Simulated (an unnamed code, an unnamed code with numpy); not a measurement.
**Carriers in InP**

How do electrons and holes move in InP? Find the band edges, their curvature and the transport coefficients against doping.

Calculated with the unnamed code; DFT LDA, scalar-relativistic, plane waves, norm-conserving pseudopotentials.

Report form: the programs' logs are mostly left out.

The database entry behind the starting cell differs from later determinations by our own check (0.1 to 0.3 % short, probably kX units), so it need not match the best structure at ambient conditions.

**1. Starting point**

The structure is cubic, space group F-43m (No. 216). The conventional cell has a = 5.861 Å, b = 5.861 Å, c = 5.861 Å, α = 90.00°, β = 90.00°, γ = 90.00°. Nearest to In lie 4 P at 2.54 Å. P has 4 In at 2.54 Å nearest. Farther neighbours are not listed.

**2. A first look on a coarse mesh**

A coarse mesh with broad smearing shows cheaply whether there is a gap and how far the cell is from rest. The later settings follow from it.

input.yaml

```yaml
crystal:
  lattice:
    - [0.0, 2.9305, 2.9305]
    - [2.9305, 0.0, 2.9305]
    - [2.9305, 2.9305, 0.0]
  atoms:
    - { symbol: In, position: [0.0, 0.0, 0.0] }
    - { symbol: P, position: [0.75, 0.75, 0.75] }
kpoints:
  mp_grid: { grid: [6, 6, 6] }
hamiltonian:
  xc: lda
  pseudopotentials: { kind: nc }
scf:
  occupations: { method: gaussian, width: 0.05 }
output:
  forces: true
  stress: true
  eigenvalues: true
```

On the command line:

```
> dft run input.yaml --threads 4 --pin off --max-ram 9216MiB --backend cpu --events-out ev --progress --plain --runs-dir out
```

Run time: 6.7 s. Hardware: 4 threads of Intel Xeon at 2.50GHz (Skylake/Cascade Lake), shared host; peak memory 0.37 GiB; 6.4 s of CPU time.

This step gave:

```yaml
free_energy: -1992.3810 eV
pressure: -1.346 GPa
energy_per_atom: -996.1905 eV
volume_per_atom: 25.17 Å³/atom
vbm_k: 0, 0, 0
cbm_k: 0, 0, 0
gap_on_the_ground_state_mesh: 0.4830 eV
direct_gap_on_the_ground_state_mesh: 0.4830 eV
```

The cell starts stretched (-1.3 GPa), and the mesh shows a gap of 0.48 eV.

**3. The cell as tabulated**

The cell keeps its given size, so that the results do not carry the functional's error in volume. Symmetry or small forces leave the ions in place.

input.yaml, the sections that differ from step 2:

```yaml
kpoints:
  mp_grid: { grid: [10, 10, 10] }
scf:
  occupations: { method: gaussian, width: 0.02 }
output:
  forces: true
  stress: true
  eigenvalues: true
  populations: true
# crystal, hamiltonian: as in step 2
```

The job ended after 17 s (4 threads; peak memory 0.46 GiB; 22 s of CPU time).

This step gave:

* free energy: -1992.3957 eV
* pressure: -1.330 GPa
* energy per atom: -996.1978 eV
* gap on the ground-state mesh: 0.4868 eV
* direct gap on the ground-state mesh: 0.4868 eV

Between step 2 and this run (k-mesh 10×10×10 and smearing width 0.02 eV) the value for the gap on the ground-state mesh moves from 0.483 eV to 0.487 eV.

**4. Band mesh and path**

Transport needs the bands over the whole zone. They are solved at fixed density on 14×14×14 points, with empty bands.

input.yaml, the sections that differ from step 3:

```yaml
kpoints:
  mp_grid: { grid: [10, 10, 10] }
  band_path:
    path:
      - [[0.0, 0.0, 0.0], [-0.5, -0.5, 0.0], [-0.375, -0.375, 0.25]]
      - [[-0.375, 0.0, 0.375], [0.0, 0.0, 0.0], [0.0, 0.0, 0.5], [-0.5, -0.25, 0.25], [-0.5, -0.5, 0.0]]
    npoints: 8
scf:
  occupations: { method: gaussian, width: 0.01 }
  n_extra_bands: 8
output:
  eigenvalues: true
  boltztrap: { nscf_kmesh: [14, 14, 14] }
checkpoint:
  read: start.run
  write: ck
  compress: false
  write_wavefunctions: false
  write_every: 100000
# crystal, hamiltonian: as in step 3
```

The job ended after 31 s (4 threads; peak memory 0.47 GiB; 65 s of CPU time).

Electronic bands along the path, in eV, zero at the Fermi level of the run; v1 is the highest filled band, c1 the lowest empty one:

```tsv
point	v3	v2	v1	c1	c2	c3	c4
Γ	-0.24	-0.24	-0.24	0.24	3.72	3.72	3.72
halfway	-3.67	-1.68	-1.68	2.09	2.75	6.03	6.03
X	-6.12	-2.60	-2.60	1.36	1.88	8.77	9.17
halfway	-6.08	-3.04	-2.50	1.64	2.50	7.98	8.35
U	-5.97	-3.61	-2.21	1.97	4.04	7.14	7.17
jump to K	-5.97	-3.61	-2.21	1.97	4.04	7.14	7.17
halfway	-4.13	-2.30	-0.83	2.44	4.30	4.64	4.85
Γ	-0.24	-0.24	-0.24	0.24	3.72	3.72	3.72
halfway	-3.77	-0.81	-0.81	1.37	4.43	4.43	4.93
L	-6.08	-1.23	-1.23	1.07	4.46	4.46	6.68
halfway	-5.90	-3.00	-1.91	2.79	3.81	5.53	6.84
W	-5.97	-3.25	-3.21	3.95	4.03	5.17	5.81
halfway	-6.05	-2.94	-2.94	2.31	2.73	7.29	7.35
X	-6.12	-2.60	-2.60	1.36	1.88	8.77	9.17
```

The path shows a direct gap of 0.49 eV (valence top at Γ, conduction bottom at Γ).

**5. Effective masses**

Central differences along 13 directions give the curvature at each extremum. Two step lengths are used, which the caption names.

input.yaml, the sections that differ from step 4:

```yaml
kpoints:
  mp_grid: { grid: [10, 10, 10] }
output:
  eigenvalues: true
  eigenstates:
    kpoints:
      - [0.0, 0.0, 0.0]
      - [0.0, 0.003731228, 0.003731228]
      - [0.003731228, 0.0, 0.003731228]
      - [0.003731228, 0.003731228, 0.0]
      - [0.002638377, 0.002638377, 0.005276754]
      - [-0.002638377, 0.002638377, 0.0]
      - [0.002638377, 0.005276754, 0.002638377]
      - [-0.002638377, 0.0, 0.002638377]
      [... 151 more points cut here ...]
# crystal, hamiltonian, scf, checkpoint: as in step 4
```

Elapsed: 37 s, on 4 threads; peak memory 0.5 GiB.

This step gave:

```
gap                             : 0.4868 eV
least direct gap at the extrema : 0.4868 eV
```

Principal masses from central differences at 0.008 and 0.03 1/Å; none where several bands meet, where no mass tensor could be fitted or where the gap at the point is too small for a parabola. Band extrema:

```tsv
band	point	k1	k2	k3	valleys in the zone	degeneracy	E - E_VBM (eV)	direct gap there (eV)	m1 (m_e)	m2 (m_e)	m3 (m_e)	DOS mass of one valley (m_e)	conductivity mass (m_e)	non-parabolicity (1/eV)
conduction	Γ	0	0	0	1	1	0.4868	0.4868	0.0389	0.0389	0.0389	0.0389	0.0389	2
conduction	L	0	0	-0.5	4	1	1.311	2.3	0.132	0.132	2.14	0.334	0.192	-
valence	Γ	0	0	0	1	3	0	0.4868	-	-	-	-	-	-
```

Cartesian directions of the cell. Directional masses, by row:

```tsv
band	point	branch from the edge	offset from the edge (eV)	m along 100 (m_e)	m along 010 (m_e)	m along 001 (m_e)	m along 110 (m_e)	m along 101 (m_e)	m along 011 (m_e)	m along 111 (m_e)
conduction	Γ	1	0	0.0389	0.0389	0.0389	0.0389	0.0389	0.0389	0.039
conduction	L	1	0	0.192	0.192	0.192	0.352	0.132	0.132	0.147
valence	Γ	1	0	0.421	0.421	0.421	2.54	2.54	2.54	0.951
valence	Γ	2	0	0.421	0.421	0.421	0.421	0.421	0.421	0.951
valence	Γ	3	0	0.0388	0.0388	0.0388	0.036	0.036	0.036	0.0352
```

The band alignment (eV, zero at the valence-band maximum):

```tsv
	energy (eV)
conduction Γ	0.49
conduction L	1.31
valence Γ	0.00
valence Γ	0.00
valence Γ	0.00
```

The refined gap is 0.487 eV, within a few meV of the value on the ground-state mesh. The valence top is threefold here, which spin–orbit coupling would split.

**6. Transport from the interpolated bands**

The bands are interpolated by star functions and summed on a fine mesh. With rigid bands and one relaxation time τ, the Seebeck coefficient is free of τ and the conductivities scale with it.

This step: DFT LDA, scalar-relativistic, plane waves, norm-conserving pseudopotentials (unnamed code with numpy post-processing).

This step gave:

| Item | Value |
| --- | --- |
| hole density-of-states mass at 300 K | 1.27 m_e, all valleys |
| electron density-of-states mass at 300 K | 0.0677 m_e, all valleys; rough where light |
| gap used | 0.4868 eV |

Rigid bands, constant relaxation time; rows that the mesh does not resolve are left out; x, y and z agree. Transport, by row:

```tsv
T (K)	doping (cm^-3, + holes)	mu - E_VBM (eV)	S x (uV/K)	sigma/tau x (1/(Ω m s))	kappa_e/tau x (W/(m K s))	S² sigma/tau x (W/(m K² s))	R_H, B along z (cm³/C)	Lorenz number (1e-8 V²/K²)	conductivity mass (m_e)	minority/majority carriers	mean S with tau ~ 1/DOS (uV/K)
300	-1.00e21	1.586	-34	1.03e20	7.53e14	1.19e11	-0.00487	2.44	0.274	8.20e-29	2.8
300	-3.00e20	1.394	-49.4	3.51e19	2.72e14	8.57e10	-0.0176	2.58	0.241	4.50e-25	20.3
300	-1.00e20	1.19	-12.2	1.55e19	1.16e14	2.31e9	-0.0598	2.51	0.182	3.60e-21	9.9
300	1.00e17	0.1521	744.6	5.36e15	3.66e10	2.97e9	89.6	2.28	0.526	1.10e-5	665.9
300	1.00e18	0.0924	546.6	5.36e16	3.61e11	1.60e10	8.96	2.25	0.525	1.00e-7	474.1
300	3.00e18	0.0634	452.5	1.61e17	1.09e12	3.30e10	2.98	2.25	0.524	1.10e-8	380
300	1.00e19	0.0305	350.8	5.41e17	3.66e12	6.66e10	0.883	2.25	0.521	9.60e-10	278.1
300	3.00e19	-0.0028	262.2	1.65e18	1.11e13	1.14e11	0.285	2.25	0.512	8.80e-11	190.1
300	1.00e20	-0.0487	176.3	5.74e18	3.69e13	1.78e11	0.0776	2.14	0.491	4.50e-12	116.9
300	3.00e20	-0.1104	102.6	1.84e19	1.13e14	1.93e11	0.0222	2.05	0.46	1.40e-13	77.8
300	1.00e21	-0.2435	41.3	5.96e19	4.21e14	1.02e11	0.00586	2.36	0.473	2.40e-16	23.4
600	-3.00e20	1.372	-85.4	3.50e19	6.05e14	2.55e11	-0.0177	2.89	0.242	1.10e-12	54.2
600	-1.00e20	1.17	-42.3	1.54e19	2.73e14	2.76e10	-0.0606	2.95	0.183	1.70e-10	19.7
600	-3.00e19	0.8828	-49.8	7.20e18	1.00e14	1.79e10	-0.21	2.32	0.117	1.40e-7	-1
600	1.00e17	0.3359	-114.9	3.58e16	7.23e12	4.73e8	-43.6	33.7	-	0.41	-420
600	1.00e18	0.2436	554.2	6.35e16	4.60e12	1.95e10	3.64	12.1	0.449	0.012	-351.8
600	3.00e18	0.1871	537.5	1.77e17	3.34e12	5.11e10	2.25	3.15	0.478	0.0013	120.4
600	1.00e19	0.1239	443.8	5.86e17	6.86e12	1.15e11	0.715	1.95	0.481	1.20e-4	339.6
600	3.00e19	0.0642	351.1	1.76e18	1.95e13	2.17e11	0.237	1.84	0.479	1.20e-5	288.5
600	1.00e20	-0.0076	250.7	5.95e18	6.52e13	3.74e11	0.0687	1.83	0.474	9.30e-7	200
600	3.00e20	-0.09	163	1.81e19	2.04e14	4.82e11	0.0215	1.87	0.466	6.30e-8	125.9
600	1.00e21	-0.2344	82.4	5.84e19	7.58e14	3.97e11	0.00589	2.16	0.482	1.20e-9	52.1
900	-1.00e20	1.131	-79.3	1.53e19	4.77e14	9.60e10	-0.0621	3.47	0.185	1.00e-6	19.9
900	-3.00e19	0.8622	-79.1	6.87e18	1.52e14	4.30e10	-0.215	2.45	0.123	1.10e-4	-18.9
900	-1.00e19	0.6703	-127.5	2.87e18	5.63e13	4.67e10	-0.642	2.18	0.0986	0.0039	-89.2
900	-3.00e18	0.5316	-191.1	1.04e18	3.05e13	3.78e10	-1.93	3.27	-	0.072	-166.5
900	-1.00e18	0.4616	-198.7	5.46e17	3.76e13	2.16e10	-3.55	7.65	-	0.37	-220.7
900	-1.00e17	0.424	-156.7	3.94e17	4.83e13	9.68e9	-4.47	13.6	-	0.9	-253.5
900	1.00e17	0.4157	-139.2	3.70e17	5.11e13	7.16e9	-4.6	15.3	-	0.9	-261.2
900	1.00e18	0.381	-24.6	3.01e17	6.20e13	1.83e8	-4.42	22.8	-	0.38	-290.9
900	3.00e18	0.3254	244.3	3.00e17	6.40e13	1.79e10	-1.66	23.7	-	0.095	-327
900	1.00e19	0.2382	437.3	6.29e17	3.86e13	1.20e11	0.39	6.82	0.452	0.01	-245.5
900	3.00e19	0.1516	392.1	1.78e18	3.82e13	2.74e11	0.207	2.39	0.476	0.0012	102.3
900	1.00e20	0.0507	295.8	5.90e18	9.74e13	5.16e11	0.0641	1.83	0.478	9.50e-5	219.4
900	3.00e20	-0.0555	205.8	1.77e19	2.94e14	7.49e11	0.0207	1.85	0.478	8.00e-6	159.8
900	1.00e21	-0.2178	118.3	5.70e19	1.06e15	7.97e11	0.00577	2.06	0.495	3.00e-7	79
```

Mean of the diagonal. Table of Seebeck coefficient by p-type doping:

```tsv
p-type doping (cm^-3)	300 K (μV/K)	600 K (μV/K)	900 K (μV/K)
1.0e17	745	-115	-139
1.0e18	547	554	-24.6
3.0e18	452	538	244
1.0e19	351	444	437
3.0e19	262	351	392
1.0e20	176	251	296
3.0e20	103	163	206
1.0e21	41.3	82.4	118
```

The density of states has structure finer than the step of the table below, so its rows give means over 0.1 eV, whole bins alone (the curve runs from -1.5 to 1.98 eV). Peaks (eV: height): -1.42: 1.69, -1.08: 1.66, -0.88: 1.20, -0.84: 1.09, 1.94: 0.846.

Density of states against energy, zero at the valence-band maximum; means over each step:

energy (eV), density of states (states/eV/cell) and a bar:
```
     -1.4       1.56 ##############################
     -1.3       1.55 ##############################
     -1.2       1.55 ##############################
     -1.1       1.52 #############################
     -1.0       1.44 ############################
     -0.9       1.11 #####################
     -0.8       0.90 #################
     -0.7       0.75 ##############
     -0.6       0.64 ############
     -0.5       0.55 ###########
     -0.4       0.46 #########
     -0.3       0.37 #######
     -0.2       0.28 #####
     -0.1       0.20 ####
      0.0       0.03 #
      0.1       0.00 
      0.2       0.00 
      0.3       0.00 
      0.4       0.00 
      0.5       0.00 
      0.6       0.00 
      0.7       0.00 
      0.8       0.01 
      0.9       0.01 
      1.0       0.01 
      1.1       0.01 
      1.2       0.02 
      1.3       0.04 #
      1.4       0.12 ##
      1.5       0.18 ####
      1.6       0.28 #####
      1.7       0.49 #########
      1.8       0.59 ###########
      1.9       0.70 #############
```

The hot, lightly doped rows show conduction by both carriers. Its onset is set by the gap, which a semilocal level does not get right.

Settings: bands on 14×14×14 points, 692 star functions (5 a point), sums on 90×90×90; no shift of the gap.

The thermal density-of-states mass of electrons, 0.068 mₑ, differs from 0.039 mₑ from the curvature and the valley count: the sum on the mesh is rough for so light a band.

**7. What came out**

| Item | Value |
| --- | --- |
| gap | 0.487 eV, direct |
| valence-band maximum | Γ |
| conduction-band minimum | Γ |
| electron masses (mₑ) | 0.0389, 0.0389, 0.0389 |
| hole masses along [100], from the top branch down (mₑ) | 0.421, 0.421, 0.0388 |
| hole masses along [111], from the top branch down (mₑ) | 0.951, 0.951, 0.0352 |
| Seebeck coefficient at 300 K, p-type 1e19 cm⁻³ (x, y, z) | 351, 351, 351 µV/K |

In words: InP has a direct gap of 0.49 eV at this level, from Γ to Γ, with conductivity masses of 0.039 mₑ (from the curvature) for electrons and 0.53 mₑ (thermal average) for holes. The conduction valley is nearly isotropic. It turns non-parabolic quickly (2 per eV), so the mass rises with filling. The valence top is 3-fold degenerate, so holes have several branches whose masses depend on direction. Spin–orbit coupling, left out here, would split a branch off, which lowers the hole density of states and the p-type Seebeck coefficient. At 1e20 cm⁻³ and 300 K the power factor over τ is larger for holes, by a factor of 77; equal relaxation times are assumed, which favours heavy bands. At low doping and high temperature, carriers excited across this gap cut the Seebeck coefficient and raise the Lorenz number. In a two-band k·p picture mₑ/m* = 1 + E_P/E_g, which gives a Kane energy of 12 eV: the mass scales with the gap, so a level that opens the gap makes the electrons heavier. Between 1e17 and 1e18 cm⁻³ the Seebeck coefficient of holes falls by 198 µV/K, the (k/e) ln 10 = 198 µV/K a decade of a non-degenerate gas. At 300 K and 1e18 cm⁻³ the holes give a Lorenz number of 2.25e-8 V²/K², against 1.86e-8 for one parabolic band: non-parabolic or further bands raise it, and so does an edge that the interpolation resolves poorly, so the value is rough. Semilocal functionals usually give gaps that are too small, and light masses that are too light along with them. Spin–orbit coupling is left out, which can shift and split bands of the heavier elements. The cell is held at the given size, where this functional leaves a pressure of -1.3 GPa; gaps, masses and elastic constants belong to that cell.

[Launcher and loader lines and one remark on files are left out of these logs.]

[Logs are printed without paths, hosts, clocks, repeated set-up lines and the standing remarks that a program may print on its own settings, such as how far it seeks lower states.]

[Hosts, paths, dates, database ids (printed as entryN), source tags and the programs' standing remarks are cut or masked in the printed files.]
